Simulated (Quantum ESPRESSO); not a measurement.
# O K ELNES/XANES of TiZnO3 (R3c) from DFT, part 4 of 5

What does one-electron theory with a core hole give for the O K edge of TiZnO3 (R3c)?

Quantum ESPRESSO 7.5; X-ray absorption near-edge structure, plane-wave PAW LDA, one-electron final states by a Lanczos continued fraction.

So far. Step 8 (Spectrum with FCH, O atom 5): Main maxima below 24 eV (height): 0.3 eV (1.29), 3.7 eV (1.77), 6.7 eV (1.20), 8.7 eV (1.52), 12.1 eV (1.64) and 16.5 eV (0.75). A K edge sees empty p states; the first features are O p mixed into the empty d states of the Ti neighbours, and the broad ones above probably into the cations' higher empty bands. Ti is d⁰ and octahedral here, so the pair, 3.3 eV apart, is its t₂g and e_g bands.

## Step 11: Cell with XCH, O atom 5

Level of this step: plane-wave PAW DFT, LDA, scalar-relativistic, self-consistent field (Quantum ESPRESSO).

The holes are 5.1 Å apart. The excited electron is kept in the cell, where it fills the lowest empty states and screens the hole.

Changed against the first core-hole run: core hole to XCH.

File scf.in:

```
&control
   calculation='scf', prefix='x', pseudo_dir='../pp', outdir='tmp', tprnfor=.true.
/
&system
   ibrav=0, nat=10, ntyp=4, nbnd=53
   ecutwfc=52, ecutrho=560
   occupations='smearing', smearing='gaussian', degauss=0.003
/
&electrons
   conv_thr=1.0e-07, electron_maxstep=120
   mixing_beta=0.5
/
ATOMIC_SPECIES
Zn 1.0 Zn.lda-dn-kjpaw.UPF
Ti 1.0 Ti.lda-spn-kjpaw.UPF
O0 1.0 O.lda-n-kjpaw-1sch.UPF
O 1.0 O.lda-n-kjpaw.UPF
CELL_PARAMETERS angstrom
  -2.57095593 4.45302630 0.00000000
  2.57095593 4.45302630 0.00000000
  -2.57095593 -1.48434210 -4.65056689
ATOMIC_POSITIONS crystal
Zn   0.72030300 0.55939400 0.83909100
Zn   0.22030300 0.55939400 0.33909100
Ti   0.99898600 0.00202800 0.00304200
Ti   0.49898600 0.00202800 0.50304200
O0   0.89392800 0.46837600 0.18975800
O    0.27861800 0.82745400 0.18975800
O    0.63769600 0.08368600 0.18975800
O    0.77861800 0.08368600 0.68975800
O    0.39392800 0.82745400 0.68975800
O    0.13769600 0.46837600 0.68975800
K_POINTS automatic
5 5 5 0 0 0
```

Launch:

```bash
OMP_NUM_THREADS=1 mpirun --oversubscribe --bind-to none -np 4 pw.x -nk 4 -in scf.in > scf.out
```

The program printed:

```text
     [... banner and references ...]
[banner, memory and clock lines left out]
G-vector sticks info

     bravais-lattice index     =            0
     lattice parameter (alat)  =       9.7168  a.u.
     unit-cell volume          =     718.5920 (a.u.)^3
     number of atoms/cell      =           10
     number of atomic types    =            4
     number of electrons       =        85.00
     number of Kohn-Sham states=           53
     kinetic-energy cutoff     =      52.0000  Ry
     charge density cutoff     =     560.0000  Ry
     scf convergence threshold =      1.0E-07
     mixing beta               =       0.5000
     number of iterations used =            8  plain     mixing
     Exchange-correlation= SLA  PZ   NOGX NOGC
                           (   1   1   0   0   0   0   0)

     celldm(1)=   9.716805  celldm(2)=   0.000000  celldm(3)=   0.000000
     celldm(4)=   0.000000  celldm(5)=   0.000000  celldm(6)=   0.000000

     crystal axes: (cart. coord. in units of alat)
               a(1) = (  -0.500000   0.866025   0.000000 )
               a(2) = (   0.500000   0.866025   0.000000 )
               a(3) = (  -0.500000  -0.288675  -0.904443 )

     reciprocal axes: (cart. coord. in units 2 pi/alat)
               b(1) = ( -1.000000  0.577350  0.368551 )
               b(2) = (  1.000000  0.577350 -0.737102 )
               b(3) = (  0.000000  0.000000 -1.105653 )

     PseudoPot. #1 for Zn:     Pseudo is Projector augmented-wave + core cor, Zval = 12.0

     PseudoPot. #2 for Ti:     Pseudo is Projector augmented-wave + core cor, Zval = 12.0

     ../pp/O.lda-n-kjpaw-1sch.UPF
[...]
ethr =  1.81E-10,  avg # of iterations =  2.4

     End of self-consistent calculation

          k = 0.0000 0.0000 0.0000 (  4569 PWs)   bands (ev):

   -46.8123 -46.8021 -23.5798 -23.5309 -23.4768 -23.4556 -23.4440 -23.3686
   -12.5397  -8.8778  -7.8809  -7.7064  -7.5259  -7.4341   0.6850   1.1539
     1.4721   2.8864   3.0546   3.2062   3.3835   3.4325   3.4791   3.6087
     3.7090   3.7857   3.8615   3.9010   4.4825   4.9327   5.0387   5.2242
     5.4680   5.6136   5.8855   6.1799   6.9536   7.1484   7.5233   7.6225
     8.0691   8.1035  11.4592  11.5318  11.5740  11.9847  12.2498  12.3568
    12.4611  13.6954  14.0019  14.8703  15.0395

     [... bands of 62 further k-points ...]

     the Fermi energy is    11.5560 ev

!    total energy              =   -1092.46929261 Ry
     total all-electron energy =    -11440.818487 Ry
     estimated scf accuracy    <       0.00000002 Ry
     smearing contrib. (-TS)   =      -0.00099061 Ry
     internal energy E=F+TS    =   -1092.46830199 Ry

     The total energy is F=E-TS. E is the sum of the following terms:
     one-electron contribution =    -255.16985224 Ry
     hartree contribution      =     197.40530382 Ry
     xc contribution           =    -175.64692849 Ry
     ewald contribution        =    -506.29324842 Ry
     one-center paw contrib.   =    -352.76357666 Ry

     convergence has been achieved in  15 iterations

     Forces acting on atoms (cartesian axes, Ry/au):

     atom    1 type  1   force =     0.03076391    0.00149099    0.02703902
     atom    2 type  1   force =    -0.02732103    0.04634924   -0.03415907
     atom    3 type  2   force =    -0.06643976   -0.09638659    0.11472637
[...]
atom    9 type  4   force =    -0.00786564   -0.00621782   -0.01054359
     atom   10 type  4   force =     0.01944858   -0.00520962   -0.01801475

     Total force =     0.209162     Total SCF correction =     0.000191

     XML data file, charge density, pseudopotentials, collected wavefunctions
```

Wall time 76 s (4 MPI ranks of AMD EPYC 9R45, shared host); peak memory 0.33 GiB.

Energy with the hole: -155660.265 eV, cores included.

## Step 12: Spectrum with XCH, O atom 5

Changed against the first core-hole run: core hole to XCH.

File xspectra.in:

```
&input_xspectra
   calculation='xanes_dipole', edge='K'
   prefix='x', outdir='tmp', xiabs=3, xe0=9.7813
   xonly_plot=.false., x_save_file='xanes.sav'
   xniter=3000, xcheck_conv=20, xerror=0.005
   xcoordcrys=.false., xepsilon(1)=1, xepsilon(2)=0, xepsilon(3)=0
/
&plot
   xnepoint=413, xemin=-10, xemax=45, terminator=.true., cut_occ_states=.true.
   xgamma=0.4
/
&pseudos
   filecore='../O.wfc'
/
&cut_occ
   cut_desmooth=0.1, cut_stepl=0.05, cut_stepu=0.05, cut_ierror=1e-5
/
6 6 6 0 0 0
```

Launch:

```bash
OMP_NUM_THREADS=1 mpirun --oversubscribe --bind-to none -np 4 xspectra.x -nk 4 -in xspectra.in > xspectra.out
```

The program printed:

```text
     [... banner and references ...]
Reading input_file

     calculation: xanes_dipole

     xepsilon  [cartesian coordinates]:   1.000000   0.000000   0.000000

     xonly_plot: FALSE
        => complete calculation: Lanczos + spectrum plot

     filecore (core-wavefunction file): ../O.wfc

     main plot parameters:
        cut_occ_states: TRUE
        gamma_mode:  constant
        -> using xgamma [eV]:  0.40
        xemin [eV]: -10.00
        xemax [eV]:  45.00
        xnepoint:  413
        xe0 [eV]:   9.781300 (energy zero read in input file)

[...]
Results of STEP 1 successfully written in x_save_file
     x_save_file name:
     ->  xanes.sav
     x_save_file version:  2

     ... End STEP 1 ...

     ... Begin STEP 2 ...

     The spectrum is calculated using the following parameters:
        xe0 [eV]:    9.7813
        the occupied states are elimintate from the spectrum
        xemin [eV]: -10.00
        xemax [eV]:  45.00
        xnepoint:  413
        constant broadening parameter [eV]:    0.400
        Core level energy [eV]:  -543.1
         (from electron binding energy of neutral atoms in X-ray data booklet)

     Cross-section successfully written in xanes.dat

     ... End STEP 2 ...

                                END JOB XSpectra
```

Elapsed: 3.2 min, on 4 MPI ranks; peak memory 0.23 GiB; 13 min of CPU time.

```
E (eV)  first run  this run
  -2.0       0.08      0.09
  -1.0       0.18      0.19
   0.0       0.98      0.98
   1.0       0.92      1.00
   2.0       0.95      1.21
   3.0       1.49      1.97
   4.0       1.64      1.31
   5.0       0.76      0.72
   6.0       0.68      1.14
   7.0       1.17      1.08
   8.0       1.09      1.40
   9.0       1.42      0.85
  10.0       0.91      1.09
  11.0       1.22      1.61
  12.0       1.63      1.29
  13.0       1.25      0.96
  14.0       0.87      0.66
  15.0       0.65      0.66
  16.0       0.68      0.69
  17.0       0.70      0.58
  18.0       0.57      0.41
  19.0       0.40      0.36
  20.0       0.36      0.43
  21.0       0.44      0.64
  22.0       0.64      0.64
  23.0       0.63      0.73
  24.0       0.72      0.72
  25.0       0.71      0.79
  26.0       0.79      0.87
  27.0       0.88      0.73
  28.0       0.75      0.68
  29.0       0.69      0.76
  30.0       0.77      0.81
  31.0       0.84      0.86
  32.0       0.90      0.96
```

The scaled spectrum changes by 28 % r.m.s. The highest intensity below 16 eV goes from 3.7 eV (1.77) to 3.4 eV (2.15).

The photon energy of the zero moves by +0.52 eV.

## Step 13: The atom with a core hole

The transition-state run needs a data set with half a core electron removed.

File O.lda-n-kjpaw-1shch.ld1.in:

```
&input
   title='O', zed=8., rel=1, iswitch=3, dft='PZ',
   config='1s1.5 2s2 2p4.5'
/
&inputp
   file_pseudopw='O.lda-n-kjpaw-1shch.UPF', author='',
   lpaw=.true.,
   pseudotype=3,
   lloc=-1,
   rcloc=1.1,
   which_augfun='PSQ',
   rmatch_augfun_nc=.true.,
   nlcc=.true.,
   new_core_ps=.true.,
   rcore=0.7,
   tm=.true.,
   zval=6.5,
   lgipaw_reconstruction=.true., use_paw_as_gipaw=.true.
/
4
2S  1  0  2.00  0.00  1.00  1.30  0.0
2S  1  0  0.00  1.00  1.00  1.30  0.0
2P  2  1  4.50  0.00  0.90  1.35  0.0
2P  2  1  0.00  0.05  0.90  1.35  0.0
```

Launch:

```bash
ld1.x < O.lda-n-kjpaw-1shch.ld1.in > O.lda-n-kjpaw-1shch.ld1.out
```

The program printed:

```text
     [... banner and references ...]
PAW data will be used for GIPAW calculation
     --------------------------- All-electron run ----------------------------

     O
     scalar relativistic calculation

     atomic number is  8.00
     dft =PZ   lsd =0 sic =0 latt =0  beta=0.20 tr2=1.0E-14
     Exchange-correlation= PZ
                           (   1   1   0   0   0   0   0)
     mesh =1095 r(mesh) =  99.04343 a.u. xmin = -7.00 dx = 0.01250
     1 Ry =  13.60569312 eV, c = 137.03599908

     n l     nl                  e(Ry)          e(Ha)          e(eV)
[...]
2 1     2P   1( 4.50)       -0.76947       -0.76948        0.00001

     eps = 2.4E-17  iter =  4

     Etot =    -130.075694 Ry,     -65.037847 Ha,   -1769.769971 eV
     Etotps =   -44.927355 Ry,     -22.463677 Ha,    -611.267805 eV

     Ekin =      40.340910 Ry,      20.170455 Ha,     548.866042 eV
     Encl =    -105.243412 Ry,     -52.621706 Ha,   -1431.909565 eV
     Ehrt =      34.026261 Ry,      17.013130 Ha,     462.950861 eV
     Ecxc =     -14.051114 Ry,      -7.025557 Ha,    -191.175143 eV
     (Ecc =      -0.129215 Ry,      -0.064608 Ha,      -1.758062 eV)

     ---------------------- End of pseudopotential test ----------------------
```

Wall time 0.81 s (1 MPI rank); peak memory 0.13 GiB.

## Step 14: Cell with HCH, O atom 5

The holes are 5.1 Å apart. Half a hole is Slater's transition state, a compromise that weakens the attraction.

Changed against the first core-hole run: core hole from full to half.

Changes to scf.in since step 11:

```diff
@@ -4,5 +4,6 @@
 &system
-   ibrav=0, nat=10, ntyp=4, nbnd=53
+   ibrav=0, nat=10, ntyp=4, nbnd=46
    ecutwfc=52, ecutrho=560
-   occupations='smearing', smearing='gaussian', degauss=0.003
+   occupations='fixed'
+   tot_charge=0.5
 /
@@ -15,3 +16,3 @@
 Ti 1.0 Ti.lda-spn-kjpaw.UPF
-O0 1.0 O.lda-n-kjpaw-1sch.UPF
+O0 1.0 O.lda-n-kjpaw-1shch.UPF
 O 1.0 O.lda-n-kjpaw.UPF
```

Launch:

```bash
OMP_NUM_THREADS=1 mpirun --oversubscribe --bind-to none -np 4 pw.x -nk 4 -in scf.in > scf.out
```

The program printed:

```text
     [... banner and references ...]
[banner, memory and clock lines left out]
G-vector sticks info

     bravais-lattice index     =            0
     lattice parameter (alat)  =       9.7168  a.u.
     unit-cell volume          =     718.5920 (a.u.)^3
     number of atoms/cell      =           10
     number of atomic types    =            4
     number of electrons       =        84.00
     number of Kohn-Sham states=           46
     kinetic-energy cutoff     =      52.0000  Ry
     charge density cutoff     =     560.0000  Ry
     scf convergence threshold =      1.0E-07
     mixing beta               =       0.5000
     number of iterations used =            8  plain     mixing
     Exchange-correlation= SLA  PZ   NOGX NOGC
                           (   1   1   0   0   0   0   0)

     celldm(1)=   9.716805  celldm(2)=   0.000000  celldm(3)=   0.000000
     celldm(4)=   0.000000  celldm(5)=   0.000000  celldm(6)=   0.000000

     crystal axes: (cart. coord. in units of alat)
               a(1) = (  -0.500000   0.866025   0.000000 )
               a(2) = (   0.500000   0.866025   0.000000 )
               a(3) = (  -0.500000  -0.288675  -0.904443 )

     reciprocal axes: (cart. coord. in units 2 pi/alat)
               b(1) = ( -1.000000  0.577350  0.368551 )
               b(2) = (  1.000000  0.577350 -0.737102 )
               b(3) = (  0.000000  0.000000 -1.105653 )

     PseudoPot. #1 for Zn:     Pseudo is Projector augmented-wave + core cor, Zval = 12.0

     PseudoPot. #2 for Ti:     Pseudo is Projector augmented-wave + core cor, Zval = 12.0

     ../pp/O.lda-n-kjpaw-1shch.UPF
     Pseudo is Projector augmented-wave + core cor, Zval =  6.5
[...]
total energy              =   -1087.09262422 Ry
     estimated scf accuracy    <       0.00000045 Ry

     iteration # 15     ecut=    52.00 Ry     beta= 0.50
     Davidson diagonalization with overlap
     ethr =  5.39E-10,  avg # of iterations =  2.2

     End of self-consistent calculation

          k = 0.0000 0.0000 0.0000 (  4569 PWs)   bands (ev):

   -48.0057 -47.7254 -24.6830 -24.5672 -24.5312 -24.3576 -24.3129 -24.2750
   -10.3039  -8.9005  -8.0724  -7.9073  -7.7193  -7.6402   2.1506   2.6389
     2.8574   2.9460   3.2182   3.3583   3.5584   3.5982   3.6176   3.7891
     3.7972   3.9097   3.9584   4.2707   4.7904   4.8228   4.8549   5.2141
     5.3789   5.4718   5.8610   6.5591   6.9375   7.0838   7.3769   7.4327
     7.9750   8.0248  10.8135  10.8233  11.1435  11.5492

     [... bands of 62 further k-points ...]

     highest occupied, lowest unoccupied level (ev):     8.0248   10.7499

!    total energy              =   -1087.09262422 Ry
     total all-electron energy =    -11461.447328 Ry
     estimated scf accuracy    <       0.00000007 Ry

     The total energy is the sum of the following terms:
     one-electron contribution =    -249.46526977 Ry
     hartree contribution      =     192.90985015 Ry
     xc contribution           =    -173.94308670 Ry
     ewald contribution        =    -501.47589259 Ry
     one-center paw contrib.   =    -355.11822531 Ry

     convergence has been achieved in  15 iterations

     Forces acting on atoms (cartesian axes, Ry/au):

     atom    1 type  1   force =     0.01321901    0.00029427    0.01292567
     atom    2 type  1   force =    -0.00951372    0.01714138   -0.01485688
     atom    3 type  2   force =    -0.03658684   -0.04912512    0.02615251
[...]
atom    9 type  4   force =     0.00307137    0.00428378    0.00066375
     atom   10 type  4   force =    -0.00231987    0.00117712   -0.00178057

     Total force =     0.088377     Total SCF correction =     0.000627

     XML data file, charge density, pseudopotentials, collected wavefunctions
```

Run time: 84 s. Hardware: 4 MPI ranks; peak memory 0.33 GiB; 5.5 min of CPU time.

Energy with the hole: -155940.935 eV, cores included.

## Step 15: Spectrum with HCH, O atom 5

Changed against the first core-hole run: core hole from full to half.

Changes to xspectra.in since step 12:

```diff
@@ -2,3 +2,3 @@
    calculation='xanes_dipole', edge='K'
-   prefix='x', outdir='tmp', xiabs=3, xe0=9.7813
+   prefix='x', outdir='tmp', xiabs=3, xe0=9.3874
    xonly_plot=.false., x_save_file='xanes.sav'
```

Launch:

```bash
OMP_NUM_THREADS=1 mpirun --oversubscribe --bind-to none -np 4 xspectra.x -nk 4 -in xspectra.in > xspectra.out
```

The program printed:

```text
     [... banner and references ...]
Reading input_file

     calculation: xanes_dipole

     xepsilon  [cartesian coordinates]:   1.000000   0.000000   0.000000

     xonly_plot: FALSE
        => complete calculation: Lanczos + spectrum plot

     filecore (core-wavefunction file): ../O.wfc

     main plot parameters:
        cut_occ_states: TRUE
        gamma_mode:  constant
        -> using xgamma [eV]:  0.40
        xemin [eV]: -10.00
        xemax [eV]:  45.00
        xnepoint:  413
        xe0 [eV]:   9.387400 (energy zero read in input file)

[...]
Results of STEP 1 successfully written in x_save_file
     x_save_file name:
     ->  xanes.sav
     x_save_file version:  2

     ... End STEP 1 ...

     ... Begin STEP 2 ...

     The spectrum is calculated using the following parameters:
        xe0 [eV]:    9.3874
        the occupied states are elimintate from the spectrum
        xemin [eV]: -10.00
        xemax [eV]:  45.00
        xnepoint:  413
        constant broadening parameter [eV]:    0.400
        Core level energy [eV]:  -543.1
         (from electron binding energy of neutral atoms in X-ray data booklet)

     Cross-section successfully written in xanes.dat

     ... End STEP 2 ...

                                END JOB XSpectra
```

Wall time 3.3 min (4 MPI ranks); peak memory 0.23 GiB; 13 min of CPU time.

(Continued in part 5 of 5.)

[Banner, clock and machine lines of the logs are left out without a mark of their own.]

[Logs are printed without paths, hosts, clocks, repeated set-up lines and the standing remarks that a program may print on its own settings, such as how far it seeks lower states.]

[Hosts, paths, dates, database ids (printed as entryN), source tags and the programs' standing remarks are cut or masked in the printed files.]

[Lists of maxima count a maximum above −3 eV only where it reaches 4 % of the highest in the window and stands out from its surroundings by 2 % of it (1.5 % where it reaches 55 %); shoulders and weaker maxima are passed over, and of the rest the first, up to two pre-edge ones and the few strongest are named.]
